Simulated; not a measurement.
# Optical response of a layer of SiSeS (model structure), part 2 of 2

Wanted: the polarisability per area and the absorbance of a SiSeS (model structure) sheet. The structure is a model built here, which may or may not match a known phase.

DFT, PBE, plane-wave PAW, default files, scalar-relativistic, independent-particle optical response without local fields.

So far. Step 3 (Ground state and bands): There is a gap, 0.68 eV on the path, so no carriers' term is needed.

### Step 4. Spectrum

The spectrum is a sum over vertical transitions between filled and empty bands at the fixed density, so many empty bands are needed.

This step: DFT, PBE, plane-wave PAW, default files, scalar-relativistic, independent-particle optical response without local fields.

Contents of input.yaml:

```yaml
crystal:
  lattice:
    - [3.4065687497, 5.6e-09, 0.0]
    - [-1.7032843797, 2.9501750741, 0.0]
    - [0.0, 0.0, 29.4501804284]
  atoms:
    - { symbol: Se, position: [0.0, 0.0, 0.3701054386] }
    - { symbol: S, position: [0.6666666667, 0.3333333333, 0.2764358122] }
    - { symbol: Si, position: [0.3333333333, 0.6666666667, 0.3206819484] }
  periodic: [true, true, false]
kpoints:
  mp_grid: { grid: [9, 9, 1] }
scf:
  occupations: { method: fixed }
hamiltonian:
  xc: pbe
  pseudopotentials: { kind: paw }
output:
  optics:
    e_range: [0, 15]
    de: 0.05
    sigma: 0.1
    nscf_kmesh: { grid: [18, 18, 1] }
    bands: { spectra_wanted_up_to: 15 }
```

On the command line:

```console
$ dft run input.yaml --threads 4 --pin off --max-ram 8192MiB --backend cpu --events-out ev --progress --plain --runs-dir out
```

Numbers of over 12 decimals in the logs are rounded to 6 here.

Log:

```text
[...]
Crystal: 3 atoms, lattice volume = 295.974 Å³
Basis set: ecut = 420 eV, 5799 PW (Γ)
Bands: 17, of which v1, the nominal top of the filled ones, is band 13 counted from 1 (12 counted from 0)
Symmetry: 6 space group operations
[...]
k-points: 12 of 81 (time reversal used)
[...]
SCF iter   1: F=—  HF=-7008.198809 eV  |F-HF|=—  |Δ(HF+E_count)|=         —  Δρ=1.21e-3  dr2=2.67e-2  ethr=1.77e-3  ⟨swp⟩=8.2  Hψ=1346  notcnv=0  defer=23
[...]
SCF iter  11: F=-7008.196822 eV  HF=-7008.196822 eV  |F-HF|=1.91e-11  |Δ(HF+E_count)|=  2.82e-11  Δρ=1.99e-8  dr2=8.12e-13  ethr=1.00e-12  ⟨swp⟩=2.8  Hψ=492  notcnv=0
SCF 1 converged in 11 iterations: F = -7008.196822 eV  dr2 = 8.12e-13
[...]
output.optics: what the bands over the 64 summed would add to eps1, eps2 and the energy-loss function is held between a lower and an upper bound (5 Lanczos steps). eps1, eps2 and their loss function (loss_summed_bands) are given on every row as the summed bands alone make them. Along an axis, on a row where the two bounds hold the loss function to about 1 % of the greater of itself and 0.5 % of |1/eps|, its cell (loss_completed) is given, with the completed eps1 and eps2 that it is formed of (a cell that is left empty reads nan in the table and null in the record). The two bounds hold it so along every axis on all 301 rows up to 15.000 eV. [rest of the remark cut]
SCF converged after 11 iterations
Free energy (F): -7008.196822 eV
[...]
Internal energy: -7008.196822 eV  (E = F + TS)
E sigma→0 (E₀):  -7008.196822 eV
Fermi energy:    -5.838856 eV
[...]
--- Band table (eV; the first three rows and the last of 12) ---
  k-point 0: bands = [... 9 lower, -7.0512, -7.0512, -5.8785, -5.8785, -3.2260, -1.9628, -1.3084, -1.3084]
  k-point 1: bands = [... 9 lower, -7.4637, -7.2479, -6.7928, -5.8389, -2.6914, -1.6413 (-1.6413°), -0.9896, -0.9064]
  k-point 2: bands = [... 9 lower, -8.2301, -8.1596, -7.0883, -6.0233, -3.4454, -1.1326 (-1.1326°), -0.2451, -0.1499]
  k-point 11: bands = [... 9 lower, -10.6492, -10.3391, -7.2688, -7.0683, -3.4983, -0.1190, 0.0692, 1.0408]
  ° read free of the cell's end (the report's vacuum.weakly_bound_levels)
```

The job ended after 45 s (4 threads of Intel Xeon Platinum 8259CL at 2.50GHz (Skylake/Cascade Lake), shared host; peak memory 1.4 GiB).

Read-outs, printed or worked out from the files:

- static polarisability along x: 4.393 Å
- onset (0.5 % absorbance, or the direct gap if higher): 1.420 eV
- strongest absorbance peak: 5.161 eV
- peak absorbance: 25.53 %
- least direct gap on the mesh: 1.410 eV
- bands summed: 64
- spectra valid up to: 21.47 eV
- program's estimate of the k-sum error in Im epsilon: 0.04 %
- electrons in the f-sum: 14.57

The absorbance of the free sheet, E ∥ x or y has structure finer than the step of the table below, so its rows give means over 0.5 eV, whole bins alone (the curve runs from 0 to 15 eV). Peaks (eV: height): 4.55: 22.8, 5.15: 25.5, 5.80: 24.2.

The absorbance of the free sheet, E ∥ x or y by photon energy; means over each step:

| photon energy (eV) | absorbance of the free sheet, E ∥ x or y (%) |
| --- | --- |
| 1.0 | 6.0e-4 |
| 1.5 | 0.630 |
| 2.0 | 1.27 |
| 2.5 | 1.94 |
| 3.0 | 2.65 |
| 3.5 | 3.88 |
| 4.0 | 13.7 |
| 4.5 | 20.2 |
| 5.0 | 20.0 |
| 5.5 | 19.6 |
| 6.0 | 21.8 |
| 6.5 | 18.8 |
| 7.0 | 16.7 |
| 7.5 | 13.7 |
| 8.0 | 13.0 |
| 8.5 | 10.6 |
| 9.0 | 8.35 |
| 9.5 | 7.96 |
| 10.0 | 5.89 |
| 10.5 | 4.47 |
| 11.0 | 4.52 |
| 11.5 | 3.98 |
| 12.0 | 4.45 |
| 12.5 | 4.56 |
| 13.0 | 3.96 |
| 13.5 | 3.57 |
| 14.0 | 3.75 |
| 14.5 | 3.44 |

The Im polarisability per area, E ∥ x or y has structure finer than the step of the table below, so its rows give means over 0.5 eV, whole bins alone (the curve runs from 0 to 15 eV). Peaks (eV: height): 3.45: 2.63, 4.55: 10.5, 5.15: 10.8, 5.80: 8.87.

The Im polarisability per area, E ∥ x or y by photon energy; means over each step:

photon energy (eV), Im polarisability per area, E ∥ x or y (Å) and a bar:
```
      1.0        0.0 
      1.5        0.6 ##
      2.0        1.0 ###
      2.5        1.2 ####
      3.0        1.4 #####
      3.5        1.8 ######
      4.0        6.5 #####################
      4.5        9.1 ##############################
      5.0        8.1 ###########################
      5.5        7.1 ########################
      6.0        7.5 #########################
      6.5        5.7 ###################
      7.0        4.6 ###############
      7.5        3.4 ###########
      8.0        3.0 ##########
      8.5        2.2 #######
      9.0        1.6 #####
      9.5        1.4 #####
     10.0        1.0 ###
     10.5        0.7 ##
     11.0        0.7 ##
     11.5        0.6 ##
     12.0        0.6 ##
     12.5        0.6 ##
     13.0        0.5 ##
     13.5        0.4 #
     14.0        0.4 #
     14.5        0.4 #
```

Re polarisability per area, E ∥ x or y against photon energy:

| photon energy (eV) | Re polarisability per area, E ∥ x or y (Å) |
| --- | --- |
| 0.0 | 4.39 |
| 0.5 | 4.47 |
| 1.0 | 4.74 |
| 1.5 | 5.36 |
| 2.0 | 5.28 |
| 2.5 | 5.30 |
| 3.0 | 5.68 |
| 3.5 | 6.13 |
| 4.0 | 9.81 |
| 4.5 | 4.21 |
| 5.0 | 3.93 |
| 5.5 | 1.15 |
| 6.0 | -1.94 |
| 6.5 | -2.61 |
| 7.0 | -2.19 |
| 7.5 | -2.67 |
| 8.0 | -2.17 |
| 8.5 | -2.92 |
| 9.0 | -2.23 |
| 9.5 | -2.12 |
| 10.0 | -2.09 |
| 10.5 | -1.68 |
| 11.0 | -1.38 |
| 11.5 | -1.28 |
| 12.0 | -1.13 |
| 12.5 | -1.09 |
| 13.0 | -1.08 |
| 13.5 | -0.977 |
| 14.0 | -0.952 |
| 14.5 | -0.947 |
| 15.0 | -0.878 |

### Step 5. Static response with local fields

Perturbation theory gives the static response with local fields and the functional's kernel, and it needs no empty bands.

This step: DFT, PBE, plane-wave PAW, default files, scalar-relativistic, static field response by perturbation theory with local fields.

input.yaml, as its differences from that of step 4:

```diff
@@ -17,8 +17,2 @@
   pseudopotentials: { kind: paw }
-output:
-  optics:
-    e_range: [0, 15]
-    de: 0.05
-    sigma: 0.1
-    nscf_kmesh: { grid: [18, 18, 1] }
-    bands: { spectra_wanted_up_to: 15 }
+dielectric: {}
```

Log:

```text
[...]
Crystal: 3 atoms, lattice volume = 295.974 Å³
Basis set: ecut = 420 eV, 5799 PW (Γ), exchange–correlation on 48×48×400 points (8 copies of the dense FFT grid, shifted against one another)
Bands: 17, of which v1, the nominal top of the filled ones, is band 13 counted from 1 (12 counted from 0)
Symmetry: 6 space group operations
k-points: 25 of 81 (irreducible under 2 space group operations, time reversal used)
[...]
SCF iter   1: F=—  HF=-7008.198601 eV  |F-HF|=—  |Δ(HF+E_count)|=         —  Δρ=1.21e-3  dr2=2.68e-2  ethr=1.77e-3  ⟨swp⟩=8.5  Hψ=2880  notcnv=0  defer=48
[...]
SCF iter  10: F=-7008.196760 eV  HF=-7008.196760 eV  |F-HF|=4.27e-11  |Δ(HF+E_count)|=  6.30e-10  Δρ=3.77e-8  dr2=9.13e-12  ethr=1.00e-12  ⟨swp⟩=16.4  Hψ=2925  notcnv=0
SCF 1 converged in 10 iterations: F = -7008.196760 eV  dr2 = 9.13e-12
[...]
DFPT response loops at Γ: preconditioner auto → none (the input reference at scf.mixing.eps_inf says where Resta's filter doesn't serve); β = 0.50; Broyden in place of MSR1
── the response to a field inside a basis, on 12×12×1 k-points: an SCF that follows is theirs, and a resumed run solves both again ──
Bands: 14, of which v1, the nominal top of the filled ones, is band 13 counted from 1 (12 counted from 0)
k-points: 42 of 144 (irreducible under 2 space group operations, time reversal used)
[...]
Eigensolver: Dense (42 Hₖ)
SCF iter   1: F=—  HF=-7008.194785 eV  |F-HF|=—  |Δ(HF+E_count)|=         —  Δρ=4.71e-5  dr2=3.80e-6  ethr=1.00e-1
[...]
SCF iter   4: F=-7008.194787 eV  HF=-7008.194787 eV  |F-HF|=5.65e-8  |Δ(HF+E_count)|=   4.54e-7  Δρ=7.48e-6  dr2=6.93e-8  ethr=1.46e-8
SCF 1 converged in 4 iterations: F = -7008.194787 eV  dr2 = 6.93e-8
[...]
SCF converged after 10 iterations
Free energy (F): -7008.196760 eV
[...]
Internal energy: -7008.196760 eV  (E = F + TS)
E sigma→0 (E₀):  -7008.196760 eV
Fermi energy:    -5.838958 eV
[...]
--- Band table (eV; the first three rows and the last of 25) ---
  k-point 0: bands = [... 9 lower, -7.0513, -7.0513, -5.8786, -5.8786, -3.2262, -1.9629, -1.3085, -1.3085]
  k-point 1: bands = [... 9 lower, -7.4638, -7.2480, -6.7929, -5.8390, -2.6915, -1.6416 (-1.6416°), -0.9897, -0.9067]
  k-point 2: bands = [... 9 lower, -8.2302, -8.1597, -7.0884, -6.0234, -3.4455, -1.1330 (-1.1330°), -0.2452, -0.1506]
  k-point 24: bands = [... 9 lower, -10.0525, -8.7838, -7.8089, -6.6123, -3.1287, -1.0551, 0.3757, 0.8107]
  ° read free of the cell's end (the report's vacuum.weakly_bound_levels)
--- Dielectric response (ions clamped): 3 representative field directions + reference, inside a basis on a mesh of 144 k-points (Σ response iterations 18) ---
  ε∞ (high-frequency dielectric tensor):
        2.733028     0.000000     0.000000
        0.000000     2.733028    -0.000000
        0.000000    -0.000000     1.164089
  α∞ (the layer's polarisability for a field applied outside it; Å, Gaussian; ε∞ is over the cell's 29.450 Å):
        4.061473     0.000000     0.000000
        0.000000     4.061473    -0.000000
        0.000000    -0.000000     0.384553
  Born effective charges Z* (e; rows j = field, columns β = displacement):
    site 0:
        -2.14527   -0.00000   -0.00000
        -0.00000   -2.14527    0.00000
        -0.00000   -0.00000   -0.11885
    site 1:
        -2.15399   -0.00000   -0.00000
        -0.00000   -2.15399    0.00000
        -0.00000    0.00000   -0.15050
    site 2:
         4.29926    0.00000    0.00000
         0.00000    4.29926   -0.00000
         0.00000    0.00000    0.26935
  Z* charge neutrality: 5.362e-3 e pre-enforcement
  solved inside a basis spanned on kpoints, on 12×12×1 k-points, its susceptibility summed on 16×16×1: ε∞ is read to err by 1.0e-2, Z* by 4.0e-2 e (field_mesh: kpoints solves on kpoints); Z* is corrected for what the basis lacks
```

Elapsed: 44 s, on 4 threads; peak memory 1.1 GiB.

Numbers from this step:

- static polarisability along x: 4.061 Å

Polarisability per area with local fields (Å):

```
4.06 0.00 0.00
0.00 4.06 0.00
0.00 0.00 0.38
```

Diagonal elements. Born, by row:

| atom | Z*xx (e) | Z*yy (e) | Z*zz (e) |
| --- | --- | --- | --- |
| Se1 | -2.145 | -2.145 | -0.119 |
| S2 | -2.154 | -2.154 | -0.151 |
| Si3 | 4.299 | 4.299 | 0.269 |

The principal values of the polarisability per area with local fields are 0.38, 4.06 and 4.06 Å.

### Step 6. Results

```json
{
 "gap on the path": "0.680 eV",
 "least direct gap on the path": "1.41 eV",
 "static polarisability along x": "4.39 Å",
 "onset (0.5 % absorbance, or the direct gap if higher)": "1.42 eV",
 "strongest absorbance peak": "5.16 eV",
 "peak absorbance": "25.5 %",
 "static polarisability along x (static response with local fields)": "4.06 Å"
}
```

What this shows: At this level (PBE, independent particles) the SiSeS sheet has a static in-plane polarisability of 4.39 Å (4.06 Å with local fields) and absorbs 1.7 % of green light at normal incidence. The gap is indirect (0.68 eV), so absorption without phonons can begin only at the direct gap of 1.41 eV. In the base run the highest peak of the absorbance is 25.5 % of normally incident light, at 5.16 eV (E ∥ x, up to 15 eV). With local fields and the functional's kernel the static response is 4.06 against 4.39 for independent particles (-8 %). In the base spectrum excitons and phonon-assisted transitions are missing, and so are local fields; PBE gaps are as a rule too small, which pulls the onset down and the polarisability up. In the base run ε includes the program's bounded estimate of what the bands above those summed add. In the base run the cell is 29.5 Å high, and the in-plane polarisability is (ε − 1) times that height over 4π; a run in another cell uses its own height.

[Logs are printed without paths, hosts, clocks, repeated set-up lines and the standing remarks that a program may print on its own settings, such as how far it seeks lower states.]

[Hosts, paths, dates, database ids (printed as entryN), source tags and the programs' standing remarks are cut or masked in the printed files.]
